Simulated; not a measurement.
# CuF2: which magnetic order is lowest, part 2 of 2

Aim: find out whether CuF2 carries moments, and which collinear order costs least.

Plane-wave spin-polarised DFT; first run at LDA with U = 6 eV on Cu d; each input names its own settings.

So far, largest site moment (μB): step 2 (start 1: ferro ++) 0.770; step 3 (run 2 (antiferro q=(1/2,0,1/2) +−+−)) 0.755; step 4 (run 3 (antiferro +−)) 0.745.

## (5) Order 4, typed as antiferro q=(0,1/2,0) +−+−

Level of this step: LDA with U = 6 eV on Cu d; plane-wave spin-polarised DFT, collinear, default PAW files, self-consistent single point.

A self-consistent run from these starting moments shows which magnetic state they lead to.

To compare like with like, the orbital state of the lowest run so far is carried over.

This order needs a doubled cell of 12 atoms.

The input, input.yaml:

```yaml
crystal:
  lattice:
    - [3.32, 0.0, 0.0]
    - [0.0, 9.08, 0.0]
    - [-2.7868682953, 0.0, 4.5589330534]
  atoms:
    - { symbol: Cu, position: [0.0, 0.0, 0.0], spin: 1.0 }
    - { symbol: Cu, position: [0.0, 0.5, 0.0], spin: -1.0 }
    - { symbol: Cu, position: [0.0, 0.25, 0.5], spin: 1.0 }
    - { symbol: Cu, position: [0.0, 0.75, 0.5], spin: -1.0 }
    - { symbol: F, position: [0.256, 0.15, 0.3] }
    - { symbol: F, position: [0.256, 0.65, 0.3] }
    - { symbol: F, position: [0.744, 0.4, 0.2] }
    - { symbol: F, position: [0.744, 0.9, 0.2] }
    - { symbol: F, position: [0.744, 0.35, 0.7] }
    - { symbol: F, position: [0.744, 0.85, 0.7] }
    - { symbol: F, position: [0.256, 0.1, 0.8] }
    - { symbol: F, position: [0.256, 0.6, 0.8] }
magnetization:
  spin_polarized: true
kpoints:
  mp_grid: { grid: [10, 3, 6] }
hamiltonian:
  xc: lda
  hubbard:
    occupation_matrices:
      a0_more:
        matrix:
          - [0.9961, 0.0003, 0.0015, 0.0009, 0.0006]
          - [0.0003, 0.9934, -0.0005, -0.0013, -0.0029]
          - [0.0015, -0.0005, 0.9931, -0.0024, 0.0009]
          - [0.0009, -0.0013, -0.0024, 0.9952, -0.0003]
          - [0.0006, -0.0029, 0.0009, -0.0003, 0.9938]
      a0_less:
        matrix:
          - [0.959, 0.0604, 0.1218, 0.0657, 0.0622]
          - [0.0604, 0.8985, -0.1911, -0.1045, -0.1009]
          - [0.1218, -0.1911, 0.6119, -0.209, -0.1946]
          - [0.0657, -0.1045, -0.209, 0.8846, -0.106]
          - [0.0622, -0.1009, -0.1946, -0.106, 0.8948]
      a1_more:
        matrix:
          - [0.9961, 0.0003, -0.0015, 0.0009, -0.0006]
          - [0.0003, 0.9934, 0.0005, -0.0013, 0.0029]
          - [-0.0015, 0.0005, 0.9931, 0.0024, 0.0009]
          - [0.0009, -0.0013, 0.0024, 0.9952, 0.0003]
          - [-0.0006, 0.0029, 0.0009, 0.0003, 0.9938]
      a1_less:
        matrix:
          - [0.959, 0.0604, -0.1218, 0.0657, -0.0622]
          - [0.0604, 0.8985, 0.1911, -0.1045, 0.1009]
          - [-0.1218, 0.1911, 0.6119, 0.209, -0.1946]
          - [0.0657, -0.1045, 0.209, 0.8846, 0.106]
          - [-0.0622, 0.1009, -0.1946, 0.106, 0.8948]
    sites:
      - { site: 0, l: d, u_eff: 6.0, starting_ns: [{ spin: up, occupation_matrix: a0_more }, { spin: down, occupation_matrix: a0_less }] }
      - { site: 1, l: d, u_eff: 6.0, starting_ns: [{ spin: up, occupation_matrix: a0_less }, { spin: down, occupation_matrix: a0_more }] }
      - { site: 2, l: d, u_eff: 6.0, starting_ns: [{ spin: up, occupation_matrix: a1_more }, { spin: down, occupation_matrix: a1_less }] }
      - { site: 3, l: d, u_eff: 6.0, starting_ns: [{ spin: up, occupation_matrix: a1_less }, { spin: down, occupation_matrix: a1_more }] }
    projectors: ortho-atomic
scf:
  occupations: { method: fermi_dirac, width: 0.05 }
  lower_state_search: "off"
checkpoint:
  write: ground.run
  compress: false
  write_wavefunctions: false
  write_every: 100000
```

Run with:

```console
$ dft run input.yaml --threads 4 --pin off --max-ram 8192MiB --backend cpu --events-out ev --progress --plain --runs-dir out
```

Numbers of over 12 decimals in the logs are rounded to 6 here.

What it wrote:

```text
[...]
Crystal: 12 atoms, lattice volume = 137.432 Å³
Basis set: ecut = 420 eV, 2689 PW (Γ)
Bands: 82, of which v1, the nominal top of the filled ones, is band 66 counted from 1 (65 counted from 0)
Symmetry: 2 space group operations
[...]
k-points: 64 of 180 (time reversal used)
[...]
Starting moments: Σ|m| = 4 μB on 4 of 12 sites
[...]
Free energy (F): -32564.400073 eV
[...]
Internal energy: -32564.400073 eV  (E = F + TS)
E sigma→0 (E₀):  -32564.400073 eV
Fermi energy:    5.332609 eV
[...]
--- Specified on-site occupations, and those of the state reported ---
  electrons in the specified blocks: 36.8816 specified, 36.8734 found
[...]
Occupation matrices written to <dir>
[key lines of the parts left out:]
SCF converged after 16 iterations
Magnetization: 0.0000 μB (66.0000 up, 66.0000 down)
```

It took 26 s on 4 threads of Intel Xeon Platinum 8375C at 2.90GHz (Ice Lake), shared host; peak memory 1.2 GiB.

The run ends antiferromagnetic, with moments up to 0.755 μB, 5.39 meV an atom below the first run in free energy.

## (6) Start 5: antiferro q=(1/2,0,1/2) +−+−

An open shell under U can end in several orbital states, so this order is run again from the occupation matrices of the lowest run so far.

input.yaml, the sections that differ from step 5:

```yaml
crystal:
  lattice:
    - [6.64, 0.0, 0.0]
    - [0.0, 4.54, 0.0]
    - [0.5331317047, 0.0, 4.5589330534]
  atoms:
    - { symbol: Cu, position: [0.0, 0.0, 0.0], spin: 1.0 }
    - { symbol: Cu, position: [0.5, 0.0, 0.0], spin: -1.0 }
    - { symbol: Cu, position: [0.75, 0.5, 0.5], spin: 1.0 }
    - { symbol: Cu, position: [0.25, 0.5, 0.5], spin: -1.0 }
    - { symbol: F, position: [0.978, 0.3, 0.3] }
    - { symbol: F, position: [0.478, 0.3, 0.3] }
    - { symbol: F, position: [0.272, 0.8, 0.2] }
    - { symbol: F, position: [0.772, 0.8, 0.2] }
    - { symbol: F, position: [0.022, 0.7, 0.7] }
    - { symbol: F, position: [0.522, 0.7, 0.7] }
    - { symbol: F, position: [0.728, 0.2, 0.8] }
    - { symbol: F, position: [0.228, 0.2, 0.8] }
kpoints:
  mp_grid: { grid: [4, 6, 6] }
# magnetization, hamiltonian, scf, checkpoint: as in step 5
```

What it wrote:

```text
[...]
Crystal: 12 atoms, lattice volume = 137.432 Å³
Basis set: ecut = 420 eV, 2683 PW (Γ)
Bands: 82, of which v1, the nominal top of the filled ones, is band 66 counted from 1 (65 counted from 0)
Symmetry: 2 space group operations
[...]
k-points: 56 of 144 (time reversal used)
[...]
Starting moments: Σ|m| = 4 μB on 4 of 12 sites
[...]
Free energy (F): -32564.394007 eV
[...]
Internal energy: -32564.394007 eV  (E = F + TS)
E sigma→0 (E₀):  -32564.394007 eV
Fermi energy:    5.298738 eV
[...]
--- Specified on-site occupations, and those of the state reported ---
  electrons in the specified blocks: 36.8816 specified, 36.8694 found
[...]
Occupation matrices written to <dir>
[key lines of the parts left out:]
SCF converged after 18 iterations
Magnetization: -0.0000 μB (66.0000 up, 66.0000 down)
```

The job ended after 71 s (4 threads; peak memory 1.3 GiB).

The run ends antiferromagnetic, with moments up to 0.755 μB, 4.88 meV an atom below the first run in free energy.

It ends on the same state as the earlier run of this order.

## (7) Order 6, typed as ferro ++

The same order again, its shells started from the orbital state of the lowest run.

The input, input.yaml:

```yaml
crystal:
  lattice:
    - [3.32, 0.0, 0.0]
    - [0.0, 4.54, 0.0]
    - [-2.7868682953, 0.0, 4.5589330534]
  atoms:
    - { symbol: Cu, position: [0.0, 0.0, 0.0], spin: 1.0 }
    - { symbol: Cu, position: [0.0, 0.5, 0.5], spin: 1.0 }
    - { symbol: F, position: [0.256, 0.3, 0.3] }
    - { symbol: F, position: [0.744, 0.8, 0.2] }
    - { symbol: F, position: [0.744, 0.7, 0.7] }
    - { symbol: F, position: [0.256, 0.2, 0.8] }
magnetization:
  spin_polarized: true
kpoints:
  mp_grid: { grid: [10, 6, 6] }
hamiltonian:
  xc: lda
  hubbard:
    occupation_matrices:
      a0_more:
        matrix:
          - [0.9961, 0.0003, 0.0015, 0.0009, 0.0006]
          - [0.0003, 0.9934, -0.0005, -0.0013, -0.0029]
          - [0.0015, -0.0005, 0.9931, -0.0024, 0.0009]
          - [0.0009, -0.0013, -0.0024, 0.9952, -0.0003]
          - [0.0006, -0.0029, 0.0009, -0.0003, 0.9938]
      a0_less:
        matrix:
          - [0.959, 0.0604, 0.1218, 0.0657, 0.0622]
          - [0.0604, 0.8985, -0.1911, -0.1045, -0.1009]
          - [0.1218, -0.1911, 0.6119, -0.209, -0.1946]
          - [0.0657, -0.1045, -0.209, 0.8846, -0.106]
          - [0.0622, -0.1009, -0.1946, -0.106, 0.8948]
      a1_more:
        matrix:
          - [0.9961, 0.0003, -0.0015, 0.0009, -0.0006]
          - [0.0003, 0.9934, 0.0005, -0.0013, 0.0029]
          - [-0.0015, 0.0005, 0.9931, 0.0024, 0.0009]
          - [0.0009, -0.0013, 0.0024, 0.9952, 0.0003]
          - [-0.0006, 0.0029, 0.0009, 0.0003, 0.9938]
      a1_less:
        matrix:
          - [0.959, 0.0604, -0.1218, 0.0657, -0.0622]
          - [0.0604, 0.8985, 0.1911, -0.1045, 0.1009]
          - [-0.1218, 0.1911, 0.6119, 0.209, -0.1946]
          - [0.0657, -0.1045, 0.209, 0.8846, 0.106]
          - [-0.0622, 0.1009, -0.1946, 0.106, 0.8948]
    sites:
      - { site: 0, l: d, u_eff: 6.0, starting_ns: [{ spin: up, occupation_matrix: a0_more }, { spin: down, occupation_matrix: a0_less }] }
      - { site: 1, l: d, u_eff: 6.0, starting_ns: [{ spin: up, occupation_matrix: a1_more }, { spin: down, occupation_matrix: a1_less }] }
    projectors: ortho-atomic
scf:
  occupations: { method: fermi_dirac, width: 0.05 }
  lower_state_search: "off"
checkpoint:
  write: ground.run
  compress: false
  write_wavefunctions: false
  write_every: 100000
```

What it wrote:

```text
[...]
Crystal: 6 atoms, lattice volume = 68.716 Å³
Basis set: ecut = 420 eV, 1353 PW (Γ)
Bands: 41, of which v1, the nominal top of the filled ones, is band 33 counted from 1 (32 counted from 0)
Symmetry: 4 space group operations
[...]
k-points: 128 of 360
[...]
Starting moments: Σ|m| = 2 μB on 2 of 6 sites
[...]
Free energy (F): -16282.167722 eV
[...]
Internal energy: -16282.167722 eV  (E = F + TS)
E sigma→0 (E₀):  -16282.167722 eV
Fermi energy:    5.326372 eV
[...]
--- Specified on-site occupations, and those of the state reported ---
  electrons in the specified blocks: 18.4408 specified, 18.4255 found
[...]
Occupation matrices written to <dir>
[key lines of the parts left out:]
SCF converged after 15 iterations
Magnetization: 2.0000 μB (34.0000 up, 32.0000 down)
```

It took 17 s on 4 threads; peak memory 0.83 GiB; 63 s of CPU time.

The run ends ferromagnetic, with moments up to 0.770 μB.

It ends on the same state as the earlier run of this order.

## (8) The states side by side

Lowest of the starts tried; no proof of the ground state. Ranking, by row:

```csv
typed order,final state,order kept,energy over the lowest (meV an atom),energy (meV a magnetic atom),largest moment (μB),net moment (μB a cell),atoms
antiferro +-,antiferromagnetic,yes,0,0,0.745,0,6
"antiferro q=(0,1/2,0) +-+-",antiferromagnetic,yes,3.607,10.82,0.755,0,12
"antiferro q=(1/2,0,1/2) +-+-",antiferromagnetic,yes,4.112,12.34,0.755,0,12
ferro ++,ferromagnetic,yes,8.993,26.98,0.77,2,6
```

## (9) Do the couplings give these energies?

Couplings from a run on the lowest state (constrained moments), the nearest shells, then any above a tenth of the largest J:

| pair | distance (Å) | mean J (meV) | range within the shell (meV) |
| --- | --- | --- | --- |
| Cu–Cu | 3.32 | 0.140 | 0 |
| Cu–Cu | 3.51 | -3.20 | 0 |
| Cu–Cu | 3.75 | 0.152 | 0 |
| Cu–Cu | 4.54 | 0.0963 | 0 |
| Cu–Cu | 4.59 | 0.00139 | 0 |
| Cu–Cu | 5.34 | -0.0400 | 0 |
| Cu–Cu | 5.62 | -0.0889 | 0.18 |
| Cu–Cu | 5.71 | 0.0126 | 0 |
| Cu–Cu | 6.46 | -0.201 | 0.40 |

With E = −Σ J e·e over ordered pairs, summed pair by pair out to 11.63 Å, the orders cost (meV a magnetic atom):

| typed order | self-consistent | from the couplings |
| --- | --- | --- |
| antiferro +- | 0.0 | 0.0 |
| antiferro q=(0,1/2,0) +-+- | 10.8 | 10.7 |
| antiferro q=(1/2,0,1/2) +-+- | 12.3 | 12.3 |
| ferro ++ | 27.0 | 24.4 |

## (10) Summary of results

* lowest state found: antiferromagnetic (typed antiferro +−)
* largest site moment in that state: 0.745 μB
* net moment a cell in that state: 0 μB
* next state: antiferromagnetic, 10.8 meV a magnetic atom higher

What this shows: Of the runs that finished, the antiferromagnetic state from the start «antiferro +−» lies lowest, with moments up to 0.745 μB, 11 meV a magnetic atom below the next, another antiferromagnetic state. The moments on Cu change by no more than 4 % between the orders, so they keep their size. A coupling run on the lowest state with moments reads a negative rotation (-6.2 meV a cell at q = (-0.50, 0.00, 0.00) of its cell, a point of a coarse mesh), so another order, collinear or not, may lie lower; for orders in the ranking the self-consistent energies outweigh this reading. The couplings rank the orders as the self-consistent runs do; the largest miss is 2.63 meV, on an order at 27.0 meV.

**Limits.** The k meshes of the cells are not all equivalent, which blurs small differences. Only 4 distinct end states were reached, which is no proof of the ground state: further patterns and wavevectors are not in the ranking. The cell is a database entry; whether it is the phase that this substance takes at low temperature was not checked, so the results belong to this structure alone. The program's own search for lower states was off in the run that this rests on.

[Logs and program files are shortened in this print: banners, set-up blocks, solver, clock and traceback lines can be left out without a mark of their own.]

[Logs are printed without paths, hosts, clocks, repeated set-up lines and the standing remarks that a program may print on its own settings, such as how far it seeks lower states.]

[Hosts, paths, dates, database ids (printed as entryN), source tags and the programs' standing remarks are cut or masked in the printed files.]

[Where a cell is said to come from a database of computed structures, the database is the Materials Project.]
